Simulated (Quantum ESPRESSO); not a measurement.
# Collinear magnetic orders of YCr2Si2C with Quantum ESPRESSO, part 3 of 3

Does YCr2Si2C prefer parallel or opposed moments, or none?

Quantum ESPRESSO 7.5; PBE; plane waves with GBRV 1.5 PBE potentials, no spin-orbit coupling.

So far, absolute magnetization (μB): step 2 (run 1, typed as ferro ++) 1.74; step 7 (Kohn–Sham states 42) 1.74.

### Step 8. Another way to count moments

Level of this step: PBE; plane waves with GBRV 1.5 PBE potentials, no spin-orbit coupling, projections on orthogonalised atomic orbitals (Quantum ESPRESSO).

projwfc.x projects the saved states on orthogonalised atomic orbitals of the pseudopotential files.

The log of the run:

```text
[banner, memory and clock lines left out]
Program PROJWFC v.7.5 starts

     [... lines left out ...]
     IMPORTANT: XC functional enforced from input :
     Exchange-correlation= PBE
                           (   1   4   3   4   0   0   0)
     Any further DFT definition will be discarded
     Please, verify this is what you really want

     G-vector sticks info

     Check: negative core charge=   -0.000004

     negative rho (up, down):  1.427E-03 2.890E-03

     Gaussian broadening (read from input): ngauss,degauss=   0    0.010000

     Calling projwave ....

  Problem Sizes
  natomwfc =           45
  nbnd     =           42
  nkstot   =          150
  npwx     =         2405
  nkb      =           98

     Atomic states used for projection
     (read from pseudopotential files):

     state #   1: atom   1 (Y  ), wfc  1 (l=0 m= 1)
     state #   2: atom   1 (Y  ), wfc  2 (l=1 m= 1)
     state #   3: atom   1 (Y  ), wfc  2 (l=1 m= 2)
     state #   4: atom   1 (Y  ), wfc  2 (l=1 m= 3)
     state #   5: atom   1 (Y  ), wfc  3 (l=2 m= 1)
     state #   6: atom   1 (Y  ), wfc  3 (l=2 m= 2)
     state #   7: atom   1 (Y  ), wfc  3 (l=2 m= 3)
     state #   8: atom   1 (Y  ), wfc  3 (l=2 m= 4)
     state #   9: atom   1 (Y  ), wfc  3 (l=2 m= 5)
     state #  10: atom   1 (Y  ), wfc  4 (l=0 m= 1)
     state #  11: atom   1 (Y  ), wfc  5 (l=1 m= 1)
     state #  12: atom   1 (Y  ), wfc  5 (l=1 m= 2)
     state #  13: atom   1 (Y  ), wfc  5 (l=1 m= 3)
     state #  14: atom   2 (Cr ), wfc  1 (l=0 m= 1)
     state #  15: atom   2 (Cr ), wfc  2 (l=1 m= 1)
     state #  16: atom   2 (Cr ), wfc  2 (l=1 m= 2)
     state #  17: atom   2 (Cr ), wfc  2 (l=1 m= 3)
     state #  18: atom   2 (Cr ), wfc  3 (l=0 m= 1)
     state #  19: atom   2 (Cr ), wfc  4 (l=2 m= 1)
     state #  20: atom   2 (Cr ), wfc  4 (l=2 m= 2)
     state #  21: atom   2 (Cr ), wfc  4 (l=2 m= 3)
     state #  22: atom   2 (Cr ), wfc  4 (l=2 m= 4)
     state #  23: atom   2 (Cr ), wfc  4 (l=2 m= 5)
     state #  24: atom   3 (Cr ), wfc  1 (l=0 m= 1)
     state #  25: atom   3 (Cr ), wfc  2 (l=1 m= 1)
     state #  26: atom   3 (Cr ), wfc  2 (l=1 m= 2)
     state #  27: atom   3 (Cr ), wfc  2 (l=1 m= 3)
     state #  28: atom   3 (Cr ), wfc  3 (l=0 m= 1)
     state #  29: atom   3 (Cr ), wfc  4 (l=2 m= 1)
     state #  30: atom   3 (Cr ), wfc  4 (l=2 m= 2)
     state #  31: atom   3 (Cr ), wfc  4 (l=2 m= 3)
     state #  32: atom   3 (Cr ), wfc  4 (l=2 m= 4)
     state #  33: atom   3 (Cr ), wfc  4 (l=2 m= 5)
     state #  34: atom   4 (Si ), wfc  1 (l=0 m= 1)
     state #  35: atom   4 (Si ), wfc  2 (l=1 m= 1)
     state #  36: atom   4 (Si ), wfc  2 (l=1 m= 2)
     state #  37: atom   4 (Si ), wfc  2 (l=1 m= 3)
     state #  38: atom   5 (Si ), wfc  1 (l=0 m= 1)
     state #  39: atom   5 (Si ), wfc  2 (l=1 m= 1)
     state #  40: atom   5 (Si ), wfc  2 (l=1 m= 2)
     state #  41: atom   5 (Si ), wfc  2 (l=1 m= 3)
     state #  42: atom   6 (C  ), wfc  1 (l=0 m= 1)
     state #  43: atom   6 (C  ), wfc  2 (l=1 m= 1)
     state #  44: atom   6 (C  ), wfc  2 (l=1 m= 2)
     state #  45: atom   6 (C  ), wfc  2 (l=1 m= 3)

 [... projections of the bands left out ...]

Lowdin Charges:

     Atom #   1: total charge =  11.7733, s =  2.3131, p =  7.1434, d =  2.3168,
                 spin up      =   5.8776, s =  1.1556,
                 spin up      =   5.8776, p =  3.5740, pz=  1.1992, px=  1.1874, py=  1.1874,
                 spin up      =   5.8776, d =  1.1480, dz2=  0.2077, dxz=  0.2415, dyz=  0.2415, dx2-y2=  0.2420, dxy=  0.2152,
                 spin down    =   5.8957, s =  1.1575,
                 spin down    =   5.8957, p =  3.5694, pz=  1.1995, px=  1.1850, py=  1.1850,
                 spin down    =   5.8957, d =  1.1688, dz2=  0.2145, dxz=  0.2525, dyz=  0.2525, dx2-y2=  0.2337, dxy=  0.2156,
                 polarization =  -0.0181, s = -0.0019, p =  0.0046, d = -0.0208,
     Atom #   2: total charge =  13.1167, s =  2.3582, p =  5.9860, d =  4.7725,
                 spin up      =   6.9558, s =  1.1819,
                 spin up      =   6.9558, p =  2.9930, pz=  0.9980, px=  0.9976, py=  0.9974,
                 spin up      =   6.9558, d =  2.7808, dz2=  0.5758, dxz=  0.5806, dyz=  0.5987, dx2-y2=  0.5979, dxy=  0.4279,
                 spin down    =   6.1609, s =  1.1763,
                 spin down    =   6.1609, p =  2.9930, pz=  0.9979, px=  0.9975, py=  0.9975,
                 spin down    =   6.1609, d =  1.9916, dz2=  0.4540, dxz=  0.3571, dyz=  0.2692, dx2-y2=  0.5092, dxy=  0.4021,
                 polarization =   0.7949, s =  0.0057, p =  0.0001, d =  0.7892,
     Atom #   3: total charge =  13.1167, s =  2.3582, p =  5.9860, d =  4.7725,
                 spin up      =   6.9558, s =  1.1819,
                 spin up      =   6.9558, p =  2.9930, pz=  0.9980, px=  0.9974, py=  0.9976,
                 spin up      =   6.9558, d =  2.7808, dz2=  0.5758, dxz=  0.5987, dyz=  0.5806, dx2-y2=  0.5979, dxy=  0.4279,
                 spin down    =   6.1609, s =  1.1763,
                 spin down    =   6.1609, p =  2.9930, pz=  0.9979, px=  0.9975, py=  0.9975,
                 spin down    =   6.1609, d =  1.9916, dz2=  0.4540, dxz=  0.2692, dyz=  0.3571, dx2-y2=  0.5092, dxy=  0.4021,
                 polarization =   0.7949, s =  0.0057, p =  0.0001, d =  0.7892,
     Atom #   4: total charge =   3.9749, s =  1.1226, p =  2.8523, d =  0.0000,
                 spin up      =   1.9577, s =  0.5549,
                 spin up      =   1.9577, p =  1.4028, pz=  0.4455, px=  0.4787, py=  0.4787,
                 spin up      =   1.9577, d =  0.0000, dz2=  0.0000, dxz=  0.0000, dyz=  0.0000, dx2-y2=  0.0000, dxy=  0.0000,
                 spin down    =   2.0172, s =  0.5677,
                 spin down    =   2.0172, p =  1.4495, pz=  0.4600, px=  0.4947, py=  0.4947,
                 spin down    =   2.0172, d =  0.0000, dz2=  0.0000, dxz=  0.0000, dyz=  0.0000, dx2-y2=  0.0000, dxy=  0.0000,
                 polarization =  -0.0594, s = -0.0127, p = -0.0467, d =  0.0000,
     Atom #   5: total charge =   3.9749, s =  1.1226, p =  2.8523, d =  0.0000,
                 spin up      =   1.9577, s =  0.5549,
                 spin up      =   1.9577, p =  1.4028, pz=  0.4455, px=  0.4787, py=  0.4787,
                 spin up      =   1.9577, d =  0.0000, dz2=  0.0000, dxz=  0.0000, dyz=  0.0000, dx2-y2=  0.0000, dxy=  0.0000,
                 spin down    =   2.0172, s =  0.5677,
                 spin down    =   2.0172, p =  1.4495, pz=  0.4600, px=  0.4947, py=  0.4947,
                 spin down    =   2.0172, d =  0.0000, dz2=  0.0000, dxz=  0.0000, dyz=  0.0000, dx2-y2=  0.0000, dxy=  0.0000,
                 polarization =  -0.0594, s = -0.0127, p = -0.0467, d =  0.0000,
     Atom #   6: total charge =   4.6900, s =  1.3735, p =  3.3165, d =  0.0000,
                 spin up      =   2.2831, s =  0.6815,
                 spin up      =   2.2831, p =  1.6016, pz=  0.4675, px=  0.5670, py=  0.5670,
                 spin up      =   2.2831, d =  0.0000, dz2=  0.0000, dxz=  0.0000, dyz=  0.0000, dx2-y2=  0.0000, dxy=  0.0000,
                 spin down    =   2.4069, s =  0.6920,
                 spin down    =   2.4069, p =  1.7149, pz=  0.5304, px=  0.5923, py=  0.5923,
                 spin down    =   2.4069, d =  0.0000, dz2=  0.0000, dxz=  0.0000, dyz=  0.0000, dx2-y2=  0.0000, dxy=  0.0000,
                 polarization =  -0.1238, s = -0.0105, p = -0.1133, d =  0.0000,
     Spilling Parameter:   0.0069
```

It took 2.7 s on 2 MPI ranks of AMD EPYC 9R45, shared host; peak memory 0.15 GiB.

| atom | moment in the sphere (μB) | Löwdin moment (μB) | Löwdin charge (e) |
| --- | --- | --- | --- |
| Y1 | -0.011 | -0.018 | 11.773 |
| Cr2 | 0.621 | 0.795 | 13.117 |
| Cr3 | 0.621 | 0.795 | 13.117 |
| Si4 | -0.024 | -0.059 | 3.975 |
| Si5 | -0.024 | -0.059 | 3.975 |
| C6 | -0.078 | -0.124 | 4.690 |

### Step 9. Results

```yaml
lowest_state_found: ferromagnetic (from ferro ++)
largest_site_moment: 0.621 μB
state_without_moments: 11.2 meV a seeded atom higher
```

In words: At this level spin polarisation gains little. 1 start lost its moments. The largest moment reads 0.62 μB in the sphere and 0.79 μB by Löwdin projection; a site moment hangs on how space is shared out. This is the lowest of 3 collinear or spinless starts, no proof of the ground state. Energies are free energies at an electronic temperature of 1160 K, which lowers moments and differences where the moments are itinerant.

[Logs and program files are shortened in this print: banners, set-up blocks, solver, clock and traceback lines can be left out without a mark of their own.]

[Logs are printed without paths, hosts, clocks, repeated set-up lines and the standing remarks that a program may print on its own settings, such as how far it seeks lower states.]

[Hosts, paths, dates, database ids (printed as entryN), source tags and the programs' standing remarks are cut or masked in the printed files.]

[Where a cell is said to come from a database of computed structures, the database is the Materials Project.]
